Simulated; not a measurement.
**Formation energy and levels of the substitutional impurity C_Sn in SnO2 (P4_2/mnm)**

Aim: at which Fermi levels does C_Sn in SnO2 (P4_2/mnm) change its charge? The model is a cell of 72 host atoms with 1 Sn taken out and 1 C put in.

Program: an electronic-structure code. Level of theory: place-levels on r2SCAN runs: charge-transition levels and formation energies with image-charge correction and potential alignment at the atomic sites; PAW set soft_1. Results are calculated unless marked as measured.

**Measured values to reproduce.**

“Tunable Transparent Conductors Based on SnO2: Theoretical and Experimental Studies of Codoping” (2024, pmc:11656248) quotes from earlier work for SnO2, rutile (undoped SnO2, value from earlier experiment): band gap (band gap of undoped SnO2, quoted experimental value) about 3.6 eV [Literature value quoted in passing in the theory part as a benchmark; sample form …].

## (1) The starting structure

The cell holds 72 atoms: 23 Sn, 48 O and 1 C. Cell: a = 9.516 Å, b = 9.516 Å, c = 9.602 Å, α = 90.0°, β = 90.0°, γ = 90.0°. It derives from SnO2 (space group P4_2/mnm). Nearest the centre at fractional (0.500, 0.500, 0.667): C68 at 0.00 Å, O71 at 2.06 Å, O18 at 2.06 Å, O28 at 2.07 Å, O45 at 2.07 Å, O34 at 2.07 Å, O51 at 2.07 Å, Sn62 at 3.20 Å.

The host's dielectric constants go in as inputs: (4.60, 4.60, 4.91) for the electrons alone, (13.48, 13.48, 10.42) with the ions, from a response run on this crystal (DFPT, PBEsol) at that run's own cell.

The cell's shortest repeat is 9.5 Å.

## (2) What was run first

Levels follow from differences of total energies between charge states, each relaxed by itself.

Random displacements of about 0.05 Å break the site symmetry at the start, so that the relaxation can reach a distorted minimum if there is one. Forces are taken at one point at (¼, ¼, ¼). The cell holds 1 electron more than the neutral one, with a uniform background that keeps it neutral on the whole. The electron count is odd, so at least one spin is unpaired; this run locks the moment at 1 μB.

The sampling was tested on the host first: at the k-points planned (1x1x1 shifted 0.25 0.25 0.25) its energy lies 0.000 eV an atom from the dense-mesh value, under the bound of 0.02 eV set for this test; that bounds the host's error, not the defect's.

One of the inputs; charge, spin and start change from state to state.

qm1_M1.relax/input.yaml

```yaml
crystal:
  lattice:
    - [9.51550307, 0.0, 0.0]
    - [0.0, 9.51550307, 0.0]
    - [0.0, 0.0, 9.60204439]
  atoms:
    - { symbol: Sn, position: [0.25, 0.25, 0.16666667] }
    - { symbol: Sn, position: [0.0, 0.0, 0.0] }
[... 4 atom lines left out ...]
    - { symbol: Sn, position: [0.25, 0.25, 0.5] }
[... 5 atom lines left out ...]
    - { symbol: Sn, position: [0.25, 0.25, 0.83333333] }
[... 4 atom lines left out ...]
    - { symbol: O, position: [0.34702862, 0.34702862, 0.66666667] }
[... 6 atom lines left out ...]
    - { symbol: Sn, position: [0.25, 0.75, 0.5] }
[... 2 atom lines left out ...]
    - { symbol: O, position: [0.40297138, 0.59702862, 0.5] }
[... 2 atom lines left out ...]
    - { symbol: Sn, position: [0.25, 0.75, 0.83333333] }
[... 2 atom lines left out ...]
    - { symbol: O, position: [0.40297138, 0.59702862, 0.83333333] }
    - { symbol: O, position: [0.15297138, 0.65297138, 0.66666667] }
    - { symbol: O, position: [0.34702862, 0.84702862, 0.66666667] }
[... 6 atom lines left out ...]
    - { symbol: Sn, position: [0.75, 0.25, 0.5] }
[... 1 atom line left out ...]
    - { symbol: O, position: [0.59702862, 0.40297138, 0.5] }
[... 3 atom lines left out ...]
    - { symbol: Sn, position: [0.75, 0.25, 0.83333333] }
[... 1 atom line left out ...]
    - { symbol: O, position: [0.59702862, 0.40297138, 0.83333333] }
[... 1 atom line left out ...]
    - { symbol: O, position: [0.65297138, 0.15297138, 0.66666667] }
    - { symbol: O, position: [0.84702862, 0.34702862, 0.66666667] }
[... 1 atom line left out ...]
    - { symbol: Sn, position: [0.5, 0.5, 0.0] }
[... 4 atom lines left out ...]
    - { symbol: Sn, position: [0.75, 0.75, 0.5] }
    - { symbol: Sn, position: [0.5, 0.5, 0.33333333] }
[... 5 atom lines left out ...]
    - { symbol: C, position: [0.5, 0.5, 0.66666667] }
[... 2 atom lines left out ...]
    - { symbol: O, position: [0.65297138, 0.65297138, 0.66666667] }
    - { symbol: O, position: [0.84702862, 0.84702862, 0.66666667] }
  host:
    repeats: [2, 2, 3]
    atoms:
      - { symbol: Sn, position: [0.5, 0.5, 0.5] }
      - { symbol: Sn, position: [0.0, 0.0, 0.0] }
      - { symbol: O, position: [0.19405723, 0.80594277, 0.5] }
      - { symbol: O, position: [0.80594277, 0.19405723, 0.5] }
      - { symbol: O, position: [0.30594277, 0.30594277, 0.0] }
      - { symbol: O, position: [0.69405723, 0.69405723, 0.0] }
total_charge: -1
basis:
  ecutwfc: 500
  xc_grid: 2
hamiltonian:
  xc: r2scan
  pseudopotentials: { kind: paw, paw: { folder: soft_1 } }
kpoints:
  mp_grid: { grid: [1, 1, 1], shift: [0.25, 0.25, 0.25] }
magnetization:
  spin_polarized: true
  initial_magnetization: 1
  spin_locking: { lock_magnetization: hard }
scf:
  occupations: { method: fixed }
  max_iter: 60
output:
  forces: true
  charged_corrections:
    epsilon: [4.6, 4.6, 4.91]
    static_epsilon: [13.48, 13.48, 10.42]
    defect_position: [0.5, 0.5, 0.666667]
relax:
  f_tol: 0.02
  max_steps: 80
  random_displacement: { amplitude: 0.05, seed: 6027 }
checkpoint:
  write: "../qm1_M1.relax.run"
  compress: false
  write_wavefunctions: true
  write_every: 100000
```

Launch:

```console
$ dft run input.yaml --threads 4 --pin off --max-ram 15073MiB --backend cpu --events-out ev --progress --plain --runs-dir out
```

Defect states can disperse in a cell of this size, so the energy is taken again at a 2×2×2 shifted mesh, on the relaxed structure.

The run of this state that the levels use, under r2SCAN:

qm1_M1.point/input.yaml

```yaml
crystal:
  checkpoint: "../qm1_M1.relax.run"
  host: checkpoint
total_charge: -1
basis:
  ecutwfc: 500
  xc_grid: 2
hamiltonian:
  xc: r2scan
  pseudopotentials: { kind: paw, paw: { folder: soft_1 } }
kpoints:
  mp_grid: { grid: [2, 2, 2], shift: [0.5, 0.5, 0.5] }
magnetization:
  spin_polarized: true
  initial_magnetization: 1
  spin_locking: { lock_magnetization: hard }
scf:
  occupations: { method: fermi_dirac, width: 0.01 }
  max_iter: 60
output:
  forces: true
  eigenvalues: true
  charged_corrections:
    epsilon: [4.6, 4.6, 4.91]
    static_epsilon: [13.48, 13.48, 10.42]
    defect_position: [0.5, 0.5, 0.666667]
  eigenstates: { localisation: true }
  populations: true
  efg: {}
  band_densities: [{ bands: [v1, v1] }, { bands: [c1, c1] }]
  write_density: true
  write_potential: true
  volumetric_format: npy
  elf: true
checkpoint:
  read: "../qm1_M1.relax.run"
  write: "../qm1_M1.point.run"
  compress: false
  write_wavefunctions: false
  write_every: 100000
```

Relaxations under r2SCAN at one point at (¼, ¼, ¼); times on 4 threads of Arm Neoverse V1, shared host:

```tsv
charge	moment (μB)	occupations	outcome	steps	largest displacement against the far atoms (Å)	time
−1	1	fixed	converged	20	1.18	25 min
0	0	fixed	converged	14	1.20	8.3 min
+1	1	fixed	converged	15	1.24	22 min
```

Single points under r2SCAN at a 2×2×2 shifted mesh; times on 4 threads of Arm Neoverse V1, shared host:

```tsv
charge	moment (μB)	occupations	outcome	time
−1	1	fermi-dirac	converged	8.3 min
0	0	fermi-dirac	converged	3.4 min
+1	1	fermi-dirac	converged	9.2 min
```

Distances (Å) from C68 to the nearest atoms after relaxation with r2SCAN:

```tsv
charge	moment (μB)	1.	2.	3.	4.	5.	6.
−1	1	O 1.27	O 1.31	O 1.31	Sn 2.56	O 2.65	Sn 2.86
0	0	O 1.27	O 1.31	O 1.31	Sn 2.55	O 2.64	Sn 2.83
+1	1	O 1.29	O 1.29	O 1.31	O 2.69	O 2.91	O 2.91
```

## (3) Levels against the band edges, r2SCAN

A charged cell interacts with its images and the background, and its potential has another zero than the host's. place-levels removes the first by a point-charge model, screened by the static dielectric constant since the ions have relaxed around the charge, and the second by comparing potentials at atoms far from the defect.

The host is a run of the defect-free crystal in the same cutoffs, grids and k-points, so that basis and sampling errors cancel in part in the differences. The host is run in a cell of 6 atoms on a matching mesh. Its band edges are searched through the zone by a band path, so the gap is smaller than, or equal to, that on the mesh. Chemical potentials are energies per atom of Sn (alpha-Sn (diamond)) and C (diamond), run with the same functional and cutoff. Carbon is taken as diamond, which semilocal functionals can put about 0.1 eV an atom over graphite.

levels.point.yaml

```yaml
host:
  run: host.point.run
states: [qm1_M1.point.run, q0.point.run, qp1_M1.point.run]
geometry_from:
  qm1_M1.point.run: qm1_M1.relax.run
  q0.point.run: q0.relax.run
  qp1_M1.point.run: qp1_M1.relax.run
  host.point.run: host.relax.run
chemical_potentials:
  Sn:
    energy: -6038.703821
    dataset: <sha256 of the dataset>
  C:
    energy: -251.553391
    dataset: "<sha256 of the dataset>"
epsilon: [4.6, 4.6, 4.91]
static_epsilon: [13.48, 13.48, 10.42]
vertical:
  - { from: qm1_M1.point.run, to: qm1_M1.point_neutral.run }
  - { from: qp1_M1.point.run, to: qp1_M1.point_neutral.run }
```

Launch:

```console
$ dft place-levels levels.point.yaml -- --threads 4 --pin off --max-ram 15073MiB
```

Numbers of over 12 decimals in the logs are rounded to 6 here.

The log of the run:

```text
[... repeated set-up lines and file paths are left out, and long positions are rounded to six places ...]
(+1/0) 0.922 eV above the valence edge, 0.873 eV under the conduction edge
(0/-1) 1.819 eV above the valence edge (+2.734 eV without the band-filling correction), in the conduction band
formation energy of charge +1: +5.602 eV with the Fermi level at the valence edge
formation energy of charge 0: +6.524 eV with the Fermi level at the valence edge
formation energy of charge -1: +8.343 eV with the Fermi level at the valence edge
vertical -1 to 0: no energy, since no alignment is typed
  the change from vertical[0].from (qm1_M1.point.run) to vertical[0].to (qm1_M1.point_neutral.run): by its potential at epsilon [4.6, 4.6, 4.91] it stands at 0.735 0.734 0.453, with an rms radius of about 5.6 Å (3.2 3.2 3.4 Å across the planes of the cell's [...]
vertical +1 to 0: no energy, since no alignment is typed
  the change from vertical[1].from (qp1_M1.point.run) to vertical[1].to (qp1_M1.point_neutral.run): by its potential at epsilon [4.6, 4.6, 4.91] it stands at 0.334 0.329 0.665, with an rms radius of about 1.2 Å (0.0 1.1 0.5 Å across the planes of the cell's [...]
  edges by r2scan, gap 1.795 eV; the host is sampled to repeats of 26.91 Å
  the defect's cells are sampled to repeats of 26.91 Å, like sampling
  charge +1: -166446.9982 eV with its correction of +0.078 eV, at epsilon [13.48, 13.48, 10.42], aligned at sites: -0.4177 eV, mean over 37 atomic sites at or beyond 4.76 Å from the defect at [0.5000, 0.5000, 0.6667], with -0.000000 for the charge's moments [...]
  charge 0: +0.169 eV for its dipole among its images, +0.000 omitted
  charge -1: -166425.4741 eV with its correction of +0.495 eV, at epsilon [13.48, 13.48, 10.42], aligned at sites: -0.3228 eV, mean over 37 atomic sites at or beyond 4.76 Å from the defect at [0.5000, 0.5000, 0.6667], with -0.000000 for the charge's moments [...]
  of states[2] (qp1_M1.point.run): how wide its charge is, is not read beside other atoms or cores, and a band state would take no correction. [...]
  of states[1] (q0.point.run): the far atoms show a dipole or second moment of the defect's charge, for which the correction takes or leaves out 0.169 eV: further moments aren't read, and the relaxed atoms' own pattern can pass for one, so compare a larger [...]
  of states[0] (qm1_M1.point.run): it parts from the run at its places by a charge that spreads by about 3.4 Å along one vector (1.7 Å or more is wide), by its potential at epsilon [4.6, 4.6, 4.91], taken for that of held ions (one typed too small widens it), [...]
  of vertical[0].from (qm1_M1.point.run): its displacements don't fall off away from the defect: farther atoms stand 0.023 Å off the host's places. [...]
  of vertical[0].to (qm1_M1.point_neutral.run): its displacements don't fall off away from the defect: farther atoms stand 0.023 Å off the host's places. [...]
  of vertical[1].from (qp1_M1.point.run): its displacements don't fall off away from the defect: farther atoms stand 0.047 Å off the host's places. [...]
  of vertical[1].to (qp1_M1.point_neutral.run): its displacements don't fall off away from the defect: farther atoms stand 0.047 Å off the host's places. [...]
```

Run time: 0.4 s. Hardware: 4 threads of Arm Neoverse V1, shared host.

Levels between the charges placed, in eV above the valence top:

```tsv
	gap (eV)	(+1/0)	(0/−1)
r2SCAN	1.80	0.92	1.82
```

Corrections by state:

```tsv
charge	moment (μB)	image terms and alignment (eV)	band filling (eV)	ε used	over the lowest of its charge, as the program ranks them, band filling apart (eV)
+1	1.0	0.078	-	principal values (10.42, 13.48, 13.48)	0.000
0	0.0	0.169	-	-	0.000
−1	1.0	0.495	-0.916	principal values (10.42, 13.48, 13.48)	0.000
```

The charged structures listed were also run neutral, and place-levels reads from each pair, by the potential or the spins, how wide the charge is by which they differ; that can be the carrier of either run.

```tsv
charge	rms radius (Å)	spread where it is widest against the cell (Å)	wide from (Å)	reading
+1	1.2	1.07	1.65	narrow
−1	5.6	3.38	1.66	wide
```

The neutral runs of these pairs need not share the spin of the lowest neutral state, and very wide values only mean spread over the cell.

From the program's caveats on the states, each cut to its opening words:

- charge +1 (1 μB): how wide its charge is, is not read beside other atoms or cores, and a band state would take no correction
- charge +1 (1 μB): its alignment with the host at atomic sites is doubtful: the mean over the far sites moves by +0.0565 eV from their farther parts to their nearer, more than [...]
- charge +1 (1 μB): the far atoms show a dipole or second moment of the defect's charge, for which the correction takes or leaves out 0.324 eV: further moments aren't read, and [...]
- charge +1 (1 μB): its displacements don't fall off away from the defect: farther atoms stand 0.047 Å off the host's places
- charge +1 (1 μB), −1 (1 μB): flagged: stability check not made
- charge 0: the far atoms show a dipole or second moment of the defect's charge, for which the correction takes or leaves out 0.169 eV: further moments aren't read, and [...]
- charge 0: its displacements don't fall off away from the defect: farther atoms stand 0.024 Å off the host's places
- charge −1 (1 μB): it parts from the run at its places by a charge that spreads by about 3.4 Å along one vector (1.7 Å or more is wide), by its potential at epsilon [4.6, 4.6, [...]
- charge −1 (1 μB): a band-filling correction moves a carrier to the host's band edge, which changes its energy by -0.916 eV
- charge −1 (1 μB): the far atoms show a dipole or second moment of the defect's charge, for which the correction takes or leaves out 0.146 eV: further moments aren't read, and [...]
- charge −1 (1 μB): its displacements don't fall off away from the defect: farther atoms stand 0.023 Å off the host's places

The host's formation energy from the elements is -1.867 eV per atom; it sets how far the chemical potentials can move.

Limit set by the element alone; other compounds of these elements are not counted. Chemical potentials from the elements' reference states: O 0.00 eV, Sn -5.60 eV, C 0.00 eV. Formation energy by charge state (O-rich; gap 1.80 eV):

```tsv
charge	at valence top (eV)	at conduction bottom (eV)	correction included (eV)
+1	0.00	1.80	0.08
0	0.92	0.92	0.17
−1	2.74	0.95	-0.42
```

(Fermi level (eV), lowest formation energy (eV)): (0.00, 0.00), (0.16, 0.16), (0.33, 0.33), (0.49, 0.49), (0.65, 0.65), (0.82, 0.82), (0.98, 0.92), (1.14, 0.92), (1.31, 0.92), (1.47, 0.92), (1.63, 0.92), (1.80, 0.92)

Limit set by the element alone; other compounds of these elements are not counted. Chemical potentials from the elements' reference states: Sn 0.00 eV, O -2.80 eV, C 0.00 eV. Formation energies (Sn-rich), with the Fermi level at the valence top and at the conduction bottom (gap 1.80 eV):

```tsv
charge	at valence top (eV)	at conduction bottom (eV)	correction included (eV)
+1	5.60	7.40	0.08
0	6.52	6.52	0.17
−1	8.34	6.55	-0.42
```

```tsv
Fermi level (eV)	lowest formation energy (eV)
0.00	5.60
0.16	5.77
0.33	5.93
0.49	6.09
0.65	6.25
0.82	6.42
0.98	6.52
1.14	6.52
1.31	6.52
1.47	6.52
1.63	6.52
1.80	6.52
```

## (4) The same at the relaxations' own k-points

The relaxations' own energies give the levels at their sampling, for comparison.

levels.relax_mesh.yaml

```yaml
host:
  run: host.relax.run
states: [qm1_M1.relax.run, q0.relax.run, qp1_M1.relax.run]
chemical_potentials:
  Sn:
    energy: -6038.703821
    dataset: <sha256 of the dataset>
  C:
    energy: -251.553391
    dataset: "<sha256 of the dataset>"
```

Launch:

```console
$ dft place-levels levels.relax_mesh.yaml -- --threads 4 --pin off --max-ram 15073MiB
```

The log of the run:

```text
(+1/0) 0.922 eV above the valence edge, 0.874 eV under the conduction edge
[...]
formation energy of charge +1: +5.602 eV with the Fermi level at the valence edge
formation energy of charge 0: +6.524 eV with the Fermi level at the valence edge
formation energy of charge -1: +8.337 eV with the Fermi level at the valence edge
  edges by r2scan, gap 1.795 eV; the host is sampled to repeats of 13.46 Å
[... the lines on each state left out ...]
```

The job ended after 0.14 s (4 threads).

Levels between neighbouring charges, in eV above the valence top:

```tsv
	gap (eV)	(+1/0)	(0/−1)
one point at (¼, ¼, ¼)	1.80	0.92	1.81
a 2×2×2 shifted mesh	1.80	0.92	1.82
```

Going from one point at (¼, ¼, ¼) to a 2×2×2 shifted mesh moves the levels that carry no band-filling term by up to 0.00 eV and formation energies against the elements by up to 0.01 eV; band-filling terms, which differ between samplings, are in these energies.

## (5) Outcome

```yaml
gap_of_the_host: 1.80 eV (r2SCAN)
level_plus_1_over_0: 0.92 eV above the valence top
level_0_minus_1: 1.82 eV above the valence top, past the conduction bottom (2.73 eV above the valence top without the band-filling term)
lowest_of_the_charges_placed_just_above_the_valence_top_0p02_ev: +1
lowest_of_the_charges_placed_just_below_the_conduction_bottom_0p02_ev: 0
lowest_formation_energy_at_mid_gap_of_the_charges_run_o_rich: 0.90 eV
lowest_formation_energy_at_mid_gap_of_the_charges_run_sn_rich: 6.50 eV
standing_of_these_levels: doubtful, see below
```

**Reading.** Of the charges placed (−1, 0 and +1), the lowest changes at 0.92 eV (+1/0) above the valence top, in a gap of 1.80 eV. A neutral run at a charged structure lies 0.12 eV below the neutral state placed. Unless it holds a band carrier, charge 0 isn't at its lowest here, and with that energy the steps would read (+1/0) 0.80 eV and (0/−1) 1.94 eV, which can change which charges are lowest. Charges above +1 were not placed, so these runs say nothing of levels that involve them. States placed: +1 at 1 μB; 0 at 0 μB; −1 at 1 μB. Other spin states or structures, where not listed, weren't placed. The program finds carriers beyond a band edge of the host and adds a band-filling term at charge −1 (-0.92 eV); steps to such a charge show no bound level, and a defect level inside a band would be read the same way. At charge −1, 0 and +1 the atom put in ends up to 1.2 Å from its starting place, so the name tells the start alone and the levels can join different sites. C is taken at its element; compounds, which aren't counted here, bound the chemical potentials and would shift these formation energies. Going from one point at (¼, ¼, ¼) to a 2×2×2 shifted mesh moves the levels that carry no band-filling term by up to 0.00 eV and formation energies against the elements by up to 0.01 eV; band-filling terms, which differ between samplings, are in these energies. The program doubts the alignment of potentials for at least one state, a sign that the cell is small. Limits: r2SCAN makes the gap too small and tends to spread out bound carriers; where a gas molecule sets a chemical potential or the host's formation energy, its binding is uncorrected; spin–orbit coupling, which can matter with heavy atoms, is left out.

Calculation against experiment:

```
                             quantity  measured           r2SCAN
band gap (least gap of the host) (eV)       3.6  1.80 (-1.80 eV)
```

Measured values from pmc:11656248 (2024).

Verdict: The band gap is off by -1.80 eV. Local and semilocal functionals usually give gaps below the measured ones. Spin-orbit coupling, left out here, can change the gap with such heavy elements. Zero-point and thermal motion shift the measured gap.

[Logs are printed without paths, hosts, clocks, repeated set-up lines and the standing remarks that a program may print on its own settings, such as how far it seeks lower states.]

[Hosts, paths, dates, database ids (printed as entryN), source tags and the programs' standing remarks are cut or masked in the printed files.]

[Where a table of states has a column of steps, it counts the stored structures, which are thinned; the runs took as many ionic steps or more.]

[A defect's name tells the site on which it was built; relaxed atoms can leave that site.]

[For some hosts the program warned that the k-mesh of the response run may be too coarse for force constants and the static dielectric constant; such warnings are not shown here.]
